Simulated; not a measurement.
## Pb: spin Hall conductivity from Wannier functions

Wanted: a Wannier model of Pb with spin–orbit coupling and its spin Hall conductivity.

Program: an electronic-structure code. Level of theory: PBE, plane waves, spinors with spin–orbit coupling; Wannier interpolation. Results are calculated unless marked as measured.

## (1) The starting structure

The structure is cubic, space group Fm-3m (No. 225). Conventional cell: a = 4.950 Å, b = 4.950 Å, c = 4.950 Å, α = 90.00°, β = 90.00°, γ = 90.00°. Nearest to Pb lie 12 Pb at 3.50 Å.

The cell is taken from the Crystallography Open Database. 

## (2) Self-consistent run

A spin Hall current needs spin–orbit coupling here, so the states are spinors from the start. The run fixes the density and the energy scale for the windows of the Wannier step. A path through the zone is solved too, as a test for the model.

Contents of input.yaml:

```yaml
crystal:
  lattice:
    - [0.0, 2.47502, 2.47502]
    - [2.47502, 0.0, 2.47502]
    - [2.47502, 2.47502, 0.0]
  atoms:
    - { symbol: Pb, position: [0.0, 0.0, 0.0] }
kpoints:
  mp_grid: { grid: [7, 7, 7] }
  band_path:
    path:
      - [0.0, 0.0, 0.0]
      - [0.5, 0.0, 0.5]
      - [0.625, 0.25, 0.625]
      - [0.375, 0.375, 0.75]
      - [0.0, 0.0, 0.0]
      - [0.5, 0.5, 0.5]
    npoints: 15
scf:
  occupations: { method: fermi_dirac, width: 0.05 }
  n_extra_bands: 6
  max_iter: 120
  convergence: { dr2_threshold: 1.0e-11 }
hamiltonian:
  xc: pbe
magnetization:
  noncollinear: true
  spin_orbit: true
output:
  write_bands: true
  eigenvalues: true
checkpoint:
  write: ck
basis:
  ecutwfc: "600 eV"
```

Started as:

```console
dft run input.yaml --threads 2 --pin off --max-ram 5120MiB --backend cpu --events-out ev --progress --plain --runs-dir out
```

Numbers of over 12 decimals in the logs are rounded to 6 here.

What it wrote:

```text
scf.n_extra_bands = 6 over 14 filled bands (N_el = 14.0): the run solves 20 bands
Engine: dft, aarch64-unknown-linux-gnu
Pseudopotentials: kind: paw_fr
Pseudopotential: Pb, paw_fr, valence charge 14, recommended cutoff 420 eV (normal), Pb.paw#standard-fr
Functional definition: PBE
  parameter kappa = 0.804
  parameter beta = 0.066725
  exchange = pbe_x(kappa = kappa, mu = beta*pi^2/3)
  correlation = pbe_c(beta = beta)
non-collinear run that drives no moment, with spin-orbit: no starting moment large enough to seed its density (crystal.atoms[].spin), no starting occupations that ask for one, no magnetisation constraint and no magnetic field, so the semilocal B_xc is pinned to zero
Crystal: 1 atoms, lattice volume = 30.323 Å³
Basis set: ecut = 600 eV, 965 PW (Γ)
Bands: 20, of which v1, the nominal top of the filled ones, is band 14 counted from 1 (13 counted from 0)
Symmetry: 48 space group operations + 48 with time reversal
Magnetic group: BNS 225.117 (UNI 1619), of the structure as read, at distance tolerance 3.1e-5 Å
k-points: 20 of 343
Projection manifold: j_resolved (fully-relativistic pseudo-atomic orbitals)
Non-local potential: Pb, projectors of the file, l = 0: 2, l = 1: 4, l = 2: 4, l = 3: 4
PAW form: soft (Blöchl's): semilocal exchange-correlation on the pseudo side does not see the compensation charge
PAW one-centre angular grid: Pb, 590 points (default); XC on 96 Gauss nodes
Initial density: superposition of atomic densities (chi_scale 0.1, normalization cell)
Initial wavefunctions: pseudopotential atomic-orbital guess
Functional: x = pbe(κ = 0.804, μ = 0.219515), c = pbe(β = 0.066725)
SCF iter   1: F=—  HF=-11945.114718 eV  |F-HF|=—  |Δ(HF+E_count)|=         —  Δρ=5.91e-3  dr2=1.57e-2  dr2_m=0.00e0 (ungated)  ethr=3.10e-3  |M|=0.00e0 ∫|m|=0.00e0 μB  |m|>n=0.0e0 m-floor=0.0e0 τ_xc=0.0e0  β_m=0.30  ⟨swp⟩=12.1  Hψ=1544  notcnv=0
preconditioner: auto → none  [insulator: Δε(μ)=0.449 eV  Ē_g=18.195 eV  σ=0.050 eV  W_gap=0.88  n_scr=8 (ndim 8)  ℏωp=25.2 eV  f_vac=0.000  D(μ)=0.31/eV (n_scr^D=0)  ε∞_Penn≈2.9]
SCF iter   2: F=—  HF=-11945.109139 eV  |F-HF|=—  |Δ(HF+E_count)|=   5.58e-3  Δρ=3.30e-3  dr2=4.78e-3  dr2_m=0.00e0 (ungated)  ethr=1.12e-4  |M|=0.00e0 ∫|m|=0.00e0 μB  |m|>n=0.0e0 m-floor=0.0e0 τ_xc=0.0e0  β_m=0.48  ⟨swp⟩=3.0  Hψ=457  notcnv=0  defer=30
SCF iter   3: F=—  HF=-11945.108192 eV  |F-HF|=—  |Δ(HF+E_count)|=   9.47e-4  Δρ=1.40e-3  dr2=3.52e-4  dr2_m=0.00e0 (ungated)  ethr=3.42e-5  |M|=0.00e0 ∫|m|=0.00e0 μB  |m|>n=0.0e0 m-floor=0.0e0 τ_xc=0.0e0  β_m=0.74  ⟨swp⟩=2.0  Hψ=368  notcnv=0  defer=30
SCF iter   4: F=—  HF=-11945.108335 eV  |F-HF|=—  |Δ(HF+E_count)|=   1.43e-4  Δρ=8.33e-4  dr2=2.64e-4  dr2_m=0.00e0 (ungated)  ethr=2.51e-6  |M|=0.00e0 ∫|m|=0.00e0 μB  |m|>n=0.0e0 m-floor=0.0e0 τ_xc=0.0e0  β_m=0.62  ⟨swp⟩=2.0  Hψ=321  notcnv=0  defer=30
SCF iter   5: F=—  HF=-11945.108228 eV  |F-HF|=—  |Δ(HF+E_count)|=   1.07e-4  Δρ=3.21e-4  dr2=3.88e-5  dr2_m=0.00e0 (ungated)  ethr=1.88e-6  |M|=0.00e0 ∫|m|=0.00e0 μB  |m|>n=0.0e0 m-floor=0.0e0 τ_xc=0.0e0  β_m=0.81  ⟨swp⟩=2.4  Hψ=329  notcnv=0  defer=30
SCF iter   6: F=—  HF=-11945.108212 eV  |F-HF|=—  |Δ(HF+E_count)|=   1.62e-5  Δρ=5.48e-5  dr2=1.12e-6  dr2_m=0.00e0 (ungated)  ethr=2.77e-7  |M|=0.00e0 ∫|m|=0.00e0 μB  |m|>n=0.0e0 m-floor=0.0e0 τ_xc=0.0e0  β_m=0.70  ⟨swp⟩=2.1  Hψ=333  notcnv=0  defer=32
SCF iter   7: F=—  HF=-11945.108212 eV  |F-HF|=—  |Δ(HF+E_count)|=   2.31e-7  Δρ=4.14e-6  dr2=4.00e-9  dr2_m=0.00e0 (ungated)  ethr=7.97e-9  |M|=0.00e0 ∫|m|=0.00e0 μB  |m|>n=0.0e0 m-floor=0.0e0 τ_xc=0.0e0  β_m=0.85  ⟨swp⟩=2.0  Hψ=322  notcnv=0  defer=32
SCF iter   8: F=-11945.108212 eV  HF=-11945.108212 eV  |F-HF|=3.64e-12  |Δ(HF+E_count)|=   2.26e-9  Δρ=1.56e-7  dr2=3.61e-12  dr2_m=0.00e0 (ungated)  ethr=1.00e-12  |M|=0.00e0 ∫|m|=0.00e0 μB  |m|>n=0.0e0 m-floor=0.0e0 τ_xc=0.0e0  ⟨swp⟩=6.7  Hψ=1024  notcnv=0
SCF 1 converged in 8 iterations: F = -11945.108212 eV  dr2 = 3.61e-12
  greatest PAW one-centre occupation: 0.977 electrons in one spin orbital (limit 2), on the Pb atom at site 0 (counted from 0), in its partial waves of l = 2
NSCF: frozen V_eff on 76 k-points
SCF converged after 8 iterations
Magnetization: |M| = 0.0000 μB,  M = (+0.0000, +0.0000, +0.0000) μB
Absolute magnetization: 0.0000 μB (∫|m|)
  site 0: m = (+0.0000, +0.0000, +0.0000) μB, |m| = 0.0000 μB  (R = 1.44 Å)
Free energy (F): -11945.108212 eV
Harris-Foulkes:  -11945.108212 eV  (|F-HF|=3.64e-12)
Internal energy: -11945.105378 eV  (E = F + TS)
E sigma→0 (E₀):  -11945.106795 eV
Entropy (-TS):   -0.002834 eV (-2.834 meV/atom)
Fermi energy:    10.782905 eV
--- Per-component energies (eV) ---
  E_band       = -35.686466
  E_kinetic    = 290.210211
  E_local      = -1016.813977  (includes V_loc(G=0)·N_el)
  E_nonlocal   = 350.347349
  E_hartree    = 404.586737
  E_xc         = -221.109879
  E_vxc        = -133.005550  (∫ρ·V_xc dr)
  E_paw        = -10445.266067  (= ΣΔE_a)
  E_vpaw       = -335.597950  (= ΣTr[D̂ρ^β])
  E_aug_tail   = 0.000003  (compensation charges beyond the density's cutoff)
  E_ewald      = -1307.059754
  E_smearing   = -0.002834  (= −TS)
  E_closure    = 0.000000  (closes the sum)
  Σ components = -11945.108212   (vs F -11945.108212, Δ=0.00e0)
--- Band table (eV; the first three rows and the last of 20) ---
  k-point 0: bands = [... 10 lower, -0.7337, -0.7337, 15.9726, 15.9726, 19.2910, 19.2910, 19.2910, 19.2910, ... 2 higher]
  k-point 1: bands = [... 10 lower, -0.3413, -0.3413, 14.3282, 14.3282, 17.2107, 17.2107, 18.7872, 18.7872, ... 2 higher]
  k-point 2: bands = [... 10 lower, 0.8231, 0.8231, 10.4919, 10.4919, 16.0818, 16.0818, 17.9610, 17.9610, ... 2 higher]
  k-point 19: bands = [... 10 lower, 4.2567, 4.2567, 8.6920, 8.6920, 9.8057, 9.8057, 12.4409, 12.4409, ... 2 higher]
```

Elapsed: 5.8 s, on 2 threads of Arm Neoverse V2, shared host; peak memory 0.38 GiB.

Numbers from this step:

* Fermi energy: 10.78 eV

The electronic bands at the labelled points (eV, zero at the Fermi level; # counts the bands kept):

```
          point     #1     #2     #3     #4    #5    #6
              Γ   5.19   5.19   8.51   8.51  8.51  8.51
0.47 of the way   2.09   2.09   4.17   4.17  5.05  5.05
              X  -3.29  -3.29   1.55   1.55  2.82  2.82
0.53 of the way  -3.02  -3.02   0.49   0.49  2.58  2.58
              U  -2.44  -2.44  -0.96  -0.96  3.14  3.14
0.47 of the way  -2.35  -2.35  -0.41  -0.41  1.70  1.70
              K  -2.44  -2.44  -0.96  -0.96  3.14  3.14
0.47 of the way   0.07   0.07   2.10   2.10  6.57  6.57
              Γ   5.19   5.19   8.51   8.51  8.51  8.51
0.47 of the way   1.14   1.14   5.63   5.63  7.47  7.47
              L  -4.15  -4.15   4.65   4.65  6.57  6.57
```

The electronic bands as a text plot (rows in eV, shown from -4.2 to 1.7 only):

```
    1.6 |             **        *             *
    1.3 |       *       *                  *
    1.1 |                                                 *
    0.8 |                *                   *
    0.6 |        *                        *
    0.4 |                 *
    0.1 |                                   *              *
   -0.1 |         *                      *
   -0.4 |                  *    *
   -0.6 |                      * **     *  *
   -0.9 |                   * *    * *
   -1.1 |          *         *      * **  *
   -1.3 |
   -1.6 |                                *                  *
   -1.8 |           *                   *
   -2.1 |                              *
   -2.3 |                   ***********                      *
   -2.6 |            *
   -2.8 |                  *
   -3.1 |             *  **                                   *
   -3.3 |              **
   -3.5 |                                                      *
   -3.8 |
   -4.0 |                                                       *
         Γ             X    U        K              Γ           L
```

The run, held to time reversal, converged; its Fermi energy lies at 10.78 eV on this program's zero.

## (3) Overlaps and projections

Hall sums need up to millions of k-points, far too many to solve directly. Wannier functions carry the Hamiltonian from a coarse mesh to any point. States in the frozen window are kept exactly on the mesh, and the wide outer window gives the s and p orbitals states to project on.

Trial orbitals: Pb 6s and Pb 6p (8 spinor functions). The windows are counted from the Fermi energy of the run before: outer to 13.5 eV above it, frozen to 1.2 eV.

input.yaml, the sections that differ from step 2:

```yaml
kpoints:
  mp_grid: { grid: [7, 7, 7] }
checkpoint:
  read: ck
output:
  wannier:
    kmesh: [5, 5, 5]
    projections: [{ species: Pb, l: s, shell: 6 }, { species: Pb, l: p, shell: 6 }]
    seedname: w
    disentanglement:
      window: [-0.88, 24.29]
      frozen_window: [-0.88, 12.0]
      conv_tol: 1.0e-07
      mix: 1.0
    minimise: true
    conv_tol: 1.0e-05
    max_iter: 1500
    write_tb: true
# crystal, scf, hamiltonian, magnetization, basis: as in step 2
```

What it wrote:

```text
[...]
Crystal: 1 atoms, lattice volume = 30.323 Å³
Basis set: ecut = 600 eV, 965 PW (Γ)
Bands: 20, of which v1, the nominal top of the filled ones, is band 14 counted from 1 (13 counted from 0)
[... 1 set-up line left out ...]
[...]
k-points: 20 of 343
Projection manifold: j_resolved (fully-relativistic pseudo-atomic orbitals)
[...]
Stability of the state it starts from, as read at its close in the noncollinear treatment: not read negative (Ritz values of 1 − χ₀K, real part plus size of imaginary part, from 0.45 to 1.0, by its mixing steps under the symmetry group of the SCF that read it)
[...]
iter 1 solved again at ethr=1.32e-6 eV; its pass at ethr=3.10e-3 eV (dr2=1.85e-4 eV) is discarded
SCF iter   1: F=—  HF=-11945.108209 eV  |F-HF|=—  |Δ(HF+E_count)|=         —  Δρ=1.20e-6  dr2=2.34e-10  dr2_m=0.00e0 (ungated)  ethr=1.32e-6  |M|=0.00e0 ∫|m|=0.00e0 μB  |m|>n=0.0e0 m-floor=0.0e0 τ_xc=0.0e0  β_m=0.30  ⟨swp⟩=2.7  Hψ=2006  notcnv=0
eigensolver tolerance schedule: the retry pair's looser diagonalisation over-reported the residual by 789231.62 of it (diagonalisation noise at an unbounded share of the residual, at the tolerance the schedule requests for it); recorded, not acted on — ethr = c·dr2/N_el stays at c = 1.0e-1
[...]
SCF iter   2: F=—  HF=-11945.108212 eV  |F-HF|=—  |Δ(HF+E_count)|=   3.37e-6  Δρ=6.10e-7  dr2=7.38e-11  dr2_m=0.00e0 (ungated)  ethr=1.67e-12  |M|=0.00e0 ∫|m|=0.00e0 μB  |m|>n=0.0e0 m-floor=0.0e0 τ_xc=0.0e0  β_m=0.25  ⟨swp⟩=4.2  Hψ=551  notcnv=0
[...]
SCF iter   4: F=-11945.108212 eV  HF=-11945.108212 eV  |F-HF|=1.09e-11  |Δ(HF+E_count)|=  3.64e-12  Δρ=1.44e-7  dr2=3.58e-12  dr2_m=0.00e0 (ungated)  ethr=1.00e-12  |M|=0.00e0 ∫|m|=0.00e0 μB  |m|>n=0.0e0 m-floor=0.0e0 τ_xc=0.0e0  ⟨swp⟩=3.1  Hψ=706  notcnv=0
SCF 1 converged in 4 iterations: F = -11945.108212 eV  dr2 = 3.58e-12
[...]
NSCF: frozen V_eff on 12 k-points
the Wannier pass solved 12 of the 125 points of its mesh, and has the states at the others by symmetry: states obtained by the crystal's operations at points that were solved too leave a residual of 2.03e-13 eV (read by the count's bands and the next), within 4.76e-6 eV
[...]
SCF converged after 4 iterations
Magnetization: |M| = 0.0000 μB,  M = (+0.0000, +0.0000, +0.0000) μB
Absolute magnetization: 0.0000 μB (∫|m|)
  site 0: m = (+0.0000, +0.0000, +0.0000) μB, |m| = 0.0000 μB  (R = 1.44 Å)
Free energy (F): -11945.108212 eV
[...]
Internal energy: -11945.105378 eV  (E = F + TS)
E sigma→0 (E₀):  -11945.106795 eV
Entropy (-TS):   -0.002834 eV (-2.834 meV/atom)
Fermi energy:    10.782905 eV
[...]
--- Band table (eV; the first three rows and the last of 20) ---
  k-point 0: bands = [... 10 lower, -0.7337, -0.7337, 15.9726, 15.9726, 19.2910, 19.2910, 19.2910, 19.2910, ... 2 higher]
  k-point 1: bands = [... 10 lower, -0.3413, -0.3413, 14.3282, 14.3282, 17.2107, 17.2107, 18.7872, 18.7872, ... 2 higher]
  k-point 2: bands = [... 10 lower, 0.8231, 0.8231, 10.4919, 10.4919, 16.0818, 16.0818, 17.9610, 17.9610, ... 2 higher]
  k-point 19: bands = [... 10 lower, 4.2567, 4.2567, 8.6920, 8.6920, 9.8057, 9.8057, 12.4409, 12.4409, ... 2 higher]
Wannier search: line search 1 of at most 1500: gauge-dependent spread (as the search counts it) 6.2315987 Å², largest recent change 1.2e0 Å² and fall left 9.0e-3 Å² against conv_tol 1.0e-5 Å², 0 stops escaped
WARN: <dir> by an estimate from the overlaps, the levels of the selected subspace lie 0.020 eV from the frozen bands on average, midway between mesh points. Up to 0.02 eV counts as a good interpolation. More projections, another frozen window or a finer output.wannier.kmesh can bring them closer
```

It took 8.5 s on 2 threads; peak memory 0.46 GiB.

This step gave:

| Item | Value |
| --- | --- |
| gauge-invariant spread | 13.31 Å² |
| total spread | 16.60 Å² |
| line searches of the spread | 26 |
| subspace iterations | 14 |
| mean miss of frozen states between mesh points | 0.02048 eV |

## (4) Outcome

| Property | Result |
| --- | --- |
| Hall conductivities | none obtained |

In words: No Hall value is taken from this chain: it ended before the sums over the zone.

[Logs and program files are shortened in this print: banners, set-up blocks, solver, clock and traceback lines can be left out without a mark of their own.]

[Logs are printed without paths, hosts, clocks, repeated set-up lines and the standing remarks that a program may print on its own settings, such as how far it seeks lower states.]

[Hosts, paths, dates, database ids (printed as entryN), source tags and the programs' standing remarks are cut or masked in the printed files.]

[Where a cell is said to come from a database of computed structures, the database is the Materials Project.]

[Lattice constants of own cells that a recipe calls measured were typed without a cited source.]
